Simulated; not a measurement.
# KSbO3 (R-3): V_O (site 2), q = +2, part 2 of 2

How does the lattice of KSbO3 (R-3) respond to V_O (site 2) at charge +2, and which states lie at the filling edge? The model is a cell of 40 host atoms with 1 O taken out.

Plane-wave PAW DFT, LDA; relaxation and single points of a defect supercell at fixed charge in a uniform background.

So far: Starting point; Relaxing the atoms, LDA.

## 3. Levels and charges at this geometry

Level of this step: plane-wave PAW DFT, LDA; single point of a charged defect supercell on the structure relaxed with LDA.

The relaxed structure is kept and the sampling changed to a 2×2×2 shifted mesh. This run also reports how far each state near the gap is spread.

The sampling is now a 2×2×2 shifted mesh.

Input file qp2.point/input.yaml:

```yaml
crystal:
  checkpoint: "../qp2.relax.run"
  host: checkpoint
total_charge: 2
basis:
  ecutwfc: 420
  xc_grid: 2
hamiltonian:
  xc: lda
kpoints:
  mp_grid: { grid: [2, 2, 2], shift: [0.5, 0.5, 0.5] }
scf:
  occupations: { method: fermi_dirac, width: 0.01 }
  max_iter: 100
output:
  forces: true
  eigenvalues: true
  charged_corrections:
    epsilon: [3.51, 3.51, 2.86]
    static_epsilon: [8.27, 8.27, 5.66]
    defect_position: [0.221382, 0.518517, 0.68707]
  eigenstates: { localisation: true }
  populations: true
  band_densities: [{ bands: [v1, v1] }, { bands: [c1, c1] }]
  write_density: true
  write_potential: true
  volumetric_format: npy
checkpoint:
  write: "../qp2.point.run"
  compress: false
  write_wavefunctions: false
  write_every: 100000
```

Command:

```sh
dft run input.yaml --threads 2 --pin off --max-ram 3768MiB --backend cpu --events-out ev --progress --plain --runs-dir out
```

Numbers of over 12 decimals in the logs are rounded to 6 here.

Log:

```text
[...]
crystal.checkpoint: the structure is that of <dir>, a `relax` run, at its step 7: its result, under lda at a charge of 2 e; 39 atoms read, 0 with a starting moment; no density is read with it (checkpoint.read); crystal.structure_sha256 for this input is
[...]
Crystal: 39 atoms, lattice volume = 590.953 Å³
Basis set: ecut = 420 eV, 11495 PW (Γ), exchange–correlation on 144×144×90 points (8 copies of the dense FFT grid, shifted against one another)
Bands: 203, of which v1, the nominal top of the filled ones, is band 164 counted from 1 (163 counted from 0)
Symmetry: 1 space group operations
[...]
k-points: 4 of 8 (time reversal used)
[...]
SCF iter   1: F=—  HF=-75448.318330 eV  |F-HF|=—  |Δ(HF+E_count)|=         —  Δρ=1.25e-2  dr2=1.39e0  ethr=1.77e-3  ⟨swp⟩=6.0  Hψ=3317  notcnv=0  defer=77
[...]
SCF iter  11: F=-75447.829403 eV  HF=-75447.829403 eV  |F-HF|=3.64e-9  |Δ(HF+E_count)|=   1.07e-7  Δρ=2.43e-6  dr2=3.88e-8  ethr=3.05e-11  ⟨swp⟩=18.5  Hψ=6545  notcnv=0
SCF 1 converged in 11 iterations: F = -75447.829403 eV  dr2 = 3.88e-8
[...]
SCF converged after 11 iterations
Free energy (F): -75447.829403 eV
[...]
Internal energy: -75447.829403 eV  (E = F + TS)
E sigma→0 (E₀):  -75447.829403 eV
Fermi energy:    6.835559 eV
[...]
--- Forces (eV/Å), atoms counted from 1 ---
  atom   1  K     -0.01636245    -0.00227486     0.00424745
  atom   2  K      0.00898269    -0.00614485    -0.01133282
  atom   3  Sb    -0.03084911    -0.02403129    -0.00401282
  [... 2 atoms left out ...]
  atom   6  O      0.02634821     0.00345804     0.00863997
  atom   7  O      0.00211878     0.03204420    -0.00046375
  [... 2 atoms left out ...]
  atom  10  O      0.00779434    -0.00943961     0.01566492
  atom  11  K      0.00065463     0.00393348    -0.00033637
  [... 2 atoms left out ...]
  atom  14  Sb     0.00836687     0.00996265     0.01630405
  [... 3 atoms left out ...]
  atom  18  O     -0.00429189     0.00471996    -0.00550444
  [... 10 atoms left out ...]
  atom  29  O      0.00102550    -0.00113842     0.00002477
  [... 5 atoms left out ...]
  atom  35  O      0.00075623    -0.00693152    -0.00756780
  [... 4 atoms left out ...]
  max |Σ_I F_I| component: 1.02e-4 eV/Å
[...]
F Makov-Payne    = n/a  (the rows are of the electrons' constant alone; dft place-levels tells what screens the charge)
[...]
--- Band table (eV) ---
[...]
[... further k-points left out ...]
--- Löwdin populations: 39 sites ---
  site symbol       q [e]
     0      K      8.1749
     1      K      8.1645
     2     Sb     12.8302
  [... 2 atoms left out ...]
     5      O      6.8525
     6      O      6.8491
  [... 2 atoms left out ...]
     9      O      6.8521
    10      K      8.1594
  [... 2 atoms left out ...]
    13     Sb     12.8362
  [... 3 atoms left out ...]
    17      O      6.8463
  [... 10 atoms left out ...]
    28      O      6.8508
  [... 5 atoms left out ...]
    34      O      6.8411
  [... 4 atoms left out ...]
  spilling = 0.006631 (of n_electrons = 328.000000)
--- Band densities, each state counted as filled ---
  window                                       electrons  max residual (eV)  cut levels
  bands: [v1, v1]                               2.000000             3.0e-9           0
  bands: [c1, c1]                               2.000000             2.3e-4           0
```

The job ended after 63 s (2 threads of Arm Neoverse V2, shared host; peak memory 1.5 GiB).

Reading the cycles: dr2 is the Hartree energy of the density residual (eV), the measure of convergence; HF is the Harris–Foulkes estimate of the energy, which meets the free energy F at convergence.

Under LDA at a 2×2×2 shifted mesh the largest force component on this structure is 0.03 eV/Å.

States next to the filling edge at the first k-point, on the run's own zero (eigenstates.tsv). The participation number counts the atoms that a state is spread over, of 39; bands count from 0.

```
spin  band  energy (eV)  occupation  participation  largest share on  share
both   158        5.209        2.00           17.3               O34   0.10
both   159        5.247        2.00           15.2                O5   0.12
both   160        5.286        2.00           15.3               O17   0.11
both   161        5.320        2.00           13.6               O28   0.13
both   162        5.347        2.00            7.8               O17   0.24
both   163        5.406        2.00            8.9                O8   0.21
both   164        8.239        0.00           20.0                O7   0.10
both   165        9.548        0.00           22.2              Sb14   0.10
both   166        9.832        0.00           23.5               Sb3   0.09
both   167       10.166        0.00           23.2              Sb32   0.09
both   168       10.676        0.00           30.3              Sb23   0.05
```

Under LDA at the first k-point of a 2×2×2 shifted mesh, the highest filled state is spread over 9 of 39 atoms, and the lowest empty one, 2.83 eV above it, is spread over 20 of 39 atoms.

Valence electrons by atom (Löwdin), nearest atoms first, with the excess over far atoms of the same element, which can also hold differences between inequivalent host sites (the log counts sites from 0):

```
atom  distance from the centre (Å)  electrons  excess
  O7                          1.94      6.849  -0.020
 Sb3                          2.24     12.830   0.008
Sb14                          2.33     12.836   0.014
 K11                          2.46      8.159  -0.015
 O29                          2.62      6.851  -0.018
 O35                          2.79      6.841  -0.028
  O6                          2.81      6.852  -0.016
 O10                          2.95      6.852  -0.017
```

Smooth density of the highest filled band in the bc plane at fractional x = 0.221, through the centre, with atoms of K and O within 0.45 Å of it.

Ten steps, logarithmic in the rise over the least value, from '_' (0.00 Å⁻³) to '@' (0.57 Å⁻³), each cell a mean:
```
____________________________________________________________
....____..____________________________________________..::::
==--..______________________________________________..::--==
##**--..____________________________________________..::++##
@@%%++::______________________________________________::++%%
@@@@##==..____________________________________________..==##
%%@@%%++::______________________________________________::==
==****==::________________________________________________::
__::--::..__________________________________________________
::..________________________..________________________..::::
++==::________________________________________________..--==
==++==::______________________________________________::----
--====::..____________________________________________..::--
------::________________________________________________..::
::::....__________________________________________________..
__..________________________________________________________
____________________________________________________________
____________________________________________________________
```
Columns run along b (10.7 Å), rows up along c (6.7 Å). Atoms in or near the plane, at fractional coordinates: K at (0.18, 0.92), O at (0.48, 0.41), O at (0.02, 0.69), K at (0.68, 0.91).

Smooth density of the lowest empty band in the bc plane at fractional x = 0.221, through the centre, with atoms of K and O within 0.45 Å of it.

Values in Å⁻³, 10 rows by 16 columns, each cell a mean:
```
0.00 0.00 0.00 0.00 0.00 0.00 0.00 0.00 0.00 0.00 0.00 0.00 0.00 0.00 0.00 0.00
0.00 0.00 0.00 0.00 0.00 0.00 0.01 0.01 0.01 0.00 0.00 0.00 0.00 0.00 0.00 0.00
0.00 0.00 0.00 0.00 0.00 0.00 0.01 0.01 0.01 0.01 0.00 0.00 0.00 0.00 0.00 0.00
0.01 0.00 0.00 0.00 0.00 0.00 0.00 0.01 0.01 0.01 0.01 0.00 0.00 0.00 0.00 0.00
0.00 0.00 0.00 0.00 0.00 0.00 0.00 0.03 0.02 0.01 0.01 0.00 0.00 0.00 0.00 0.00
0.00 0.00 0.00 0.00 0.00 0.00 0.00 0.04 0.11 0.01 0.00 0.00 0.00 0.00 0.00 0.00
0.00 0.00 0.00 0.00 0.00 0.00 0.00 0.01 0.01 0.00 0.00 0.00 0.00 0.00 0.00 0.00
0.00 0.00 0.00 0.00 0.00 0.00 0.00 0.01 0.01 0.00 0.00 0.00 0.00 0.00 0.00 0.00
0.00 0.00 0.00 0.00 0.00 0.00 0.00 0.00 0.00 0.00 0.00 0.00 0.00 0.00 0.00 0.00
0.00 0.00 0.00 0.00 0.00 0.00 0.00 0.00 0.00 0.00 0.00 0.00 0.00 0.00 0.00 0.00
```
Columns run along b (10.7 Å), rows up along c (6.7 Å). Atoms in or near the plane, at fractional coordinates: K at (0.18, 0.92), O at (0.48, 0.41), O at (0.02, 0.69), K at (0.68, 0.91).

Electrostatic potential energy in the bc plane at fractional x = 0.221, through the centre, with atoms of K and O within 0.45 Å of it. With pseudopotentials it is smooth inside the atoms' cores, unlike the true potential.

Ten even steps from '0' (-30 eV) to '9' (12 eV), each cell a mean:
```
986200378999999886201589999999
997300058999999987200168999999
998620048999999988510158999999
579864468999999998853368999996
016998889999999999887789999982
003999999999999999999999999993
102899999999999999999999999997
767999999999999999999999999998
788999999999985789999999999988
778899999999960058999999999998
678899999999971028999999999997
258999999999997358999999999995
458999999888999889999999999998
889999999877899999999999888999
999999999766789999999999877899
999999999866788999999999765789
998888999887788988888999876789
987535789988888887556899988889
```
Columns run along b (10.7 Å; values clipped at the 3rd and 97th percentile), rows up along c (6.7 Å). Atoms in or near the plane, at fractional coordinates: K at (0.18, 0.92), O at (0.48, 0.41), O at (0.02, 0.69), K at (0.68, 0.91).

## 4. One more run at this charge

The first relaxation is repeated from undisplaced atoms, with a change in its input.

Input file qp2.try0/input.yaml:

```yaml
crystal:
  lattice:
    - [-2.68091384, 4.64347898, -1.0e-08]
    - [-5.36182767, 0.0, 0.0]
    - [-2.68091384, 1.54782634, 5.93385521]
  atoms:
    - { symbol: K, position: [0.35802836, 0.35802836, 0.92591492] }
    - { symbol: K, position: [0.64197164, 0.64197164, 0.07408508] }
    - { symbol: Sb, position: [0.83655347, 0.83655347, 0.49033959] }
    - { symbol: Sb, position: [0.16344653, 0.16344653, 0.50966041] }
    - { symbol: O, position: [0.170029, 0.55805976, 0.30802558] }
    - { symbol: O, position: [0.829971, 0.44194024, 0.69197442] }
    - { symbol: O, position: [0.55805976, 0.96388566, 0.30802558] }
    - { symbol: O, position: [0.44194024, 0.03611434, 0.69197442] }
    - { symbol: O, position: [0.96388566, 0.170029, 0.30802558] }
    - { symbol: O, position: [0.03611434, 0.829971, 0.69197442] }
  supercell: [2, 2, 1]
  defects: [{ vacancy: 17 }]
total_charge: 2
basis:
  ecutwfc: 420
  xc_grid: 2
hamiltonian:
  xc: lda
kpoints:
  mp_grid: { grid: [1, 1, 1], shift: [0.25, 0.25, 0.25] }
scf:
  occupations: { method: fermi_dirac, width: 0.01 }
  max_iter: 100
output:
  forces: true
  charged_corrections:
    epsilon: [3.51, 3.51, 2.86]
    static_epsilon: [8.27, 8.27, 5.66]
    defect_position: [0.221382, 0.518517, 0.68707]
relax:
  f_tol: 0.02
  max_steps: 40
  escape_saddle: false
```

Log:

```text
[...]
Crystal: 39 atoms, lattice volume = 590.953 Å³
Basis set: ecut = 420 eV, 11495 PW (Γ), exchange–correlation on 144×144×90 points (8 copies of the dense FFT grid, shifted against one another)
Bands: 203, of which v1, the nominal top of the filled ones, is band 164 counted from 1 (163 counted from 0)
Symmetry: 1 space group operations
[...]
k-points: 1
[...]
SCF iter   1: F=—  HF=-75446.973947 eV  |F-HF|=—  |Δ(HF+E_count)|=         —  Δρ=1.91e-2  dr2=4.89e0  ethr=1.77e-3  ⟨swp⟩=6.0  Hψ=837  notcnv=0  defer=23
[...]
SCF iter  10: F=-75445.498929 eV  HF=-75445.498931 eV  |F-HF|=2.29e-6  |Δ(HF+E_count)|=   1.95e-6  Δρ=3.22e-5  dr2=6.36e-6  ethr=3.05e-9  ⟨swp⟩=4.0  Hψ=650  notcnv=0
SCF 1 converged in 10 iterations: F = -75445.498929 eV  dr2 = 6.36e-6
[...]
relax step   1: F+E_penalty+E_count = -75445.49892874 eV  Δ(F+E_penalty+E_count) = +0.000e0 eV  max|allowed force component| = 4.146e0 eV/Å  Δτ_max = 0.0000 Å  (10 SCF iters, dr2 threshold 1.00e-5 eV, accepted)
[...]
relax step   2: F+E_penalty+E_count = -75447.10388980 eV  Δ(F+E_penalty+E_count) = -1.605e0 eV  max|allowed force component| = 1.549e0 eV/Å  Δτ_max = 0.1925 Å  (8 SCF iters, dr2 threshold 1.00e-4 eV, accepted)
[...]
relax step   5: F+E_penalty+E_count = -75447.74542470 eV  Δ(F+E_penalty+E_count) = -6.612e-2 eV  max|allowed force component| = 1.898e-1 eV/Å  Δτ_max = 0.2000 Å  (8 SCF iters, dr2 threshold 3.03e-5 eV, accepted)
[...]
relax step   7: F+E_penalty+E_count = -75447.75917561 eV  Δ(F+E_penalty+E_count) = -8.858e-4 eV  max|allowed force component| = 5.972e-3 eV/Å  Δτ_max = 0.0130 Å  (8 SCF iters, accepted)
NSCF: frozen V_eff on 1 k-points
[...]
SCF converged after 8 iterations
Free energy (F): -75447.759176 eV
[...]
Internal energy: -75447.759176 eV  (E = F + TS)
E sigma→0 (E₀):  -75447.759176 eV
Fermi energy:    6.823890 eV
[...]
--- Forces (eV/Å), atoms counted from 1 ---
  atom   1  K     -0.00053739    -0.00015911     0.00223673
  atom   2  K      0.00224914     0.00100375     0.00000570
  atom   3  Sb    -0.00548043     0.00382528     0.00235644
  atom   4  Sb     0.00267008     0.00096691    -0.00065585
  atom   5  O      0.00142707     0.00188149    -0.00185579
  atom   6  O      0.00120273     0.00029230    -0.00034389
  atom   7  O      0.00335897     0.00127415    -0.00015836
  atom   8  O     -0.00342435    -0.00094961     0.00093987
[...]
atom  36  O     -0.00106512     0.00300241     0.00350291
  atom  37  O     -0.00030137     0.00006490     0.00278553
  atom  38  O     -0.00019055    -0.00144977    -0.00202156
  atom  39  O      0.00114436    -0.00032188     0.00293599
  max |Σ_I F_I| component: 7.08e-5 eV/Å
[...]
--- Band table (eV) ---
[...]
--- Relaxed structure (7 steps of the walk, 7 accepted, 0 SCFs on fresh bases) ---
  F+E_penalty+E_count = -75447.75917561 eV   max|allowed force component| = 5.972e-3 eV/Å
  atoms:
    - { symbol: K, position: [0.187059, 0.179786, 0.916036] }
    - { symbol: K, position: [0.319081, 0.322644, 0.116468] }
    - { symbol: Sb, position: [0.449647, 0.403910, 0.483335] }
    - { symbol: Sb, position: [0.086650, 0.080244, 0.501115] }
    - { symbol: O, position: [0.082539, 0.280053, 0.299286] }
    - { symbol: O, position: [0.428073, 0.221790, 0.696333] }
    - { symbol: O, position: [0.265064, 0.480892, 0.403537] }
    - { symbol: O, position: [0.220228, 0.023424, 0.686841] }
    - { symbol: O, position: [0.484324, 0.086147, 0.313386] }
    - { symbol: O, position: [0.011227, 0.420093, 0.680812] }
    - { symbol: K, position: [0.178794, 0.680072, 0.906109] }
    - { symbol: K, position: [0.316691, 0.825145, 0.074749] }
    - { symbol: Sb, position: [0.417194, 0.922024, 0.491198] }
    - { symbol: Sb, position: [0.052113, 0.594242, 0.488518] }
    - { symbol: O, position: [0.076729, 0.777711, 0.291117] }
    - { symbol: O, position: [0.410022, 0.726704, 0.694489] }
[...]
- { symbol: K, position: [0.674921, 0.181796, 0.924186] }
    - { symbol: K, position: [0.832529, 0.316667, 0.060642] }
    - { symbol: Sb, position: [0.911365, 0.410784, 0.485644] }
    - { symbol: Sb, position: [0.587664, 0.072349, 0.515693] }
[...]
- { symbol: K, position: [0.679541, 0.677014, 0.932019] }
    - { symbol: K, position: [0.816124, 0.830432, 0.063617] }
    - { symbol: Sb, position: [0.922331, 0.922024, 0.481244] }
    - { symbol: Sb, position: [0.577462, 0.590306, 0.514828] }
[...]
- { symbol: O, position: [0.780964, 0.973544, 0.313243] }
    - { symbol: O, position: [0.720871, 0.517777, 0.691216] }
    - { symbol: O, position: [0.979488, 0.578578, 0.282218] }
    - { symbol: O, position: [0.516390, 0.914398, 0.699591] }
```

The job ended after 66 s (2 threads; peak memory 0.88 GiB).

The change under test: symmetric start. Keys that steer the run, such as step limits, occupations and the start, can differ too, as the input shows.

The steps of the relaxation:

```
step  energy less that of the first step (eV)  largest force component (eV/Å)
   1                                   0.0000                          4.1458
   2                                  -1.6050                          1.5486
   3                                  -2.0644                          0.9597
   4                                  -2.1804                          0.4086
   5                                  -2.2465                          0.1898
   6                                  -2.2594                          0.0430
   7                                  -2.2602                          0.0060
```

The atoms that moved most (Å):

```
atom      dx      dy      dz  length
  O7  -0.170   0.018   0.567   0.592
Sb14   0.081  -0.308  -0.125   0.342
 Sb3   0.005   0.280  -0.042   0.284
  K2  -0.121   0.048   0.251   0.283
 O29  -0.122  -0.213   0.138   0.282
 O38   0.151  -0.063  -0.153   0.224
 O15   0.104  -0.103  -0.100   0.177
 O26   0.120  -0.100   0.057   0.167
```

The relaxed structure:

```xyz
39
Lattice="-5.3618 9.2870 0.0000 -10.7237 0.0000 0.0000 -2.6809 1.5478 5.9339" Properties=species:S:1:pos:R:3 pbc="T T T"
K    -5.3868    3.1551    5.4356
K    -5.4830    3.1436    0.6911
Sb   -8.0381    4.9240    2.8680
Sb   -2.6686    1.5804    2.9735
O    -4.2481    1.2298    1.7759
O    -6.5405    5.0533    4.1319
O    -7.6600    3.0862    2.3945
O    -3.2734    3.1084    4.0756
O    -4.3608    4.9830    1.8596
O    -6.3903    1.1580    4.0398
K   -10.6807    3.0629    5.3767
K   -10.7470    3.0568    0.4435
Sb  -13.4412    4.6348    2.9147
Sb   -7.9615    1.2401    2.8988
O    -9.5318    1.1632    1.7274
O   -11.8532    4.8828    4.1210
O   -12.8885    3.1047    1.7875
O    -9.6872    4.9621    1.8431
O   -11.7264    1.3088    4.0220
K    -8.0460    7.6984    5.4840
K    -8.0223    7.8255    0.3598
Sb  -10.5937    9.2155    2.8817
Sb   -5.3093    6.2558    3.0600
O    -6.9022    5.9950    1.7669
O    -9.0562    9.5545    4.0723
O   -10.0509    7.6112    1.8852
O    -5.9327    7.8261    4.0866
O    -6.9781    9.6513    1.7513
O    -9.2045    5.6691    4.2444
K   -13.4023    7.7535    5.5305
K   -13.4517    7.6778    0.3775
Sb  -16.1230    9.3105    2.8556
Sb  -10.8067    6.1597    3.0549
O   -12.3521    5.9234    1.8497
O   -14.5327    9.6932    4.1437
O   -15.4671    7.7376    1.8587
O   -11.2707    7.7646    4.1016
O   -12.2129    9.5333    1.6746
O   -14.4500    5.8785    4.1513
```

With the change (symmetric start) the relaxation ends 0.000 eV below the first, level with it.

From the caveats of place-levels on the LDA run of this state at a 2×2×2 shifted mesh, each cut to its opening words:

- charge +2: how wide its charge is, is not read beside other atoms or cores, and a band state would take no correction
- charge +2: the far atoms show a dipole or second moment of the defect's charge, for which the correction takes or leaves out 0.232 eV: further moments aren't read, and [...]
- charge +2: its displacements don't fall off away from the defect: farther atoms stand 0.081 Å off the host's places

The relaxation ends 58 meV an atom lower, with a largest force component of 0.0060 eV/Å.

## 5. What came out

* charge: +2
* total moment: none, the run has no spin polarisation
* energy gained in the first finished relaxation of this state as set up: 3.22 eV, from the randomly displaced start
* largest displacement from the ideal sites: 0.59 Å
* atoms nearest to the centre: O 1.94, Sb 2.24, Sb 2.33, K 2.46, O 2.62, O 2.79, O 2.81 Å
* correction by place-levels, image charge and alignment (LDA): 0.81 eV
* highest filled state at the first k-point: spread over 9 of 39 atoms
* lowest empty state at the first k-point: 2.83 eV above it, spread over 20 of 39 atoms

At charge +2 the cell relaxes by 3.22 eV from its start (a figure that depends in part on that start) in its first finished relaxation; after the last one (LDA) atoms stand up to 0.59 Å from the ideal sites; at the first k-point the highest filled state is spread over 9 of 39 atoms and the lowest empty one lies 2.83 eV above it. place-levels (LDA) holds charge +2 at 0 μB, and puts (+2/+1) at 1.83 eV (no change of the lowest state) above the valence top, with a gap of 3.01 eV. The energy fell by 3.216 eV from the randomly displaced start; against the sites as typed, O7 ends farthest off, by 0.59 Å, once the mean shift is taken out. With the change (symmetric start) the relaxation ends 0.000 eV below the first, level with it. Keep in mind: the images are only 6.7 Å apart; LDA makes the gap too small and tends to spread out bound carriers; spin–orbit coupling, which can matter with heavy atoms, is left out.

[Logs are printed without paths, hosts, clocks, repeated set-up lines and the standing remarks that a program may print on its own settings, such as how far it seeks lower states.]

[Hosts, paths, dates, database ids (printed as entryN), source tags and the programs' standing remarks are cut or masked in the printed files.]

[A defect's name tells the site on which it was built; relaxed atoms can leave that site.]

[For some hosts the program warned that the k-mesh of the response run may be too coarse for force constants and the static dielectric constant; such warnings are not shown here.]
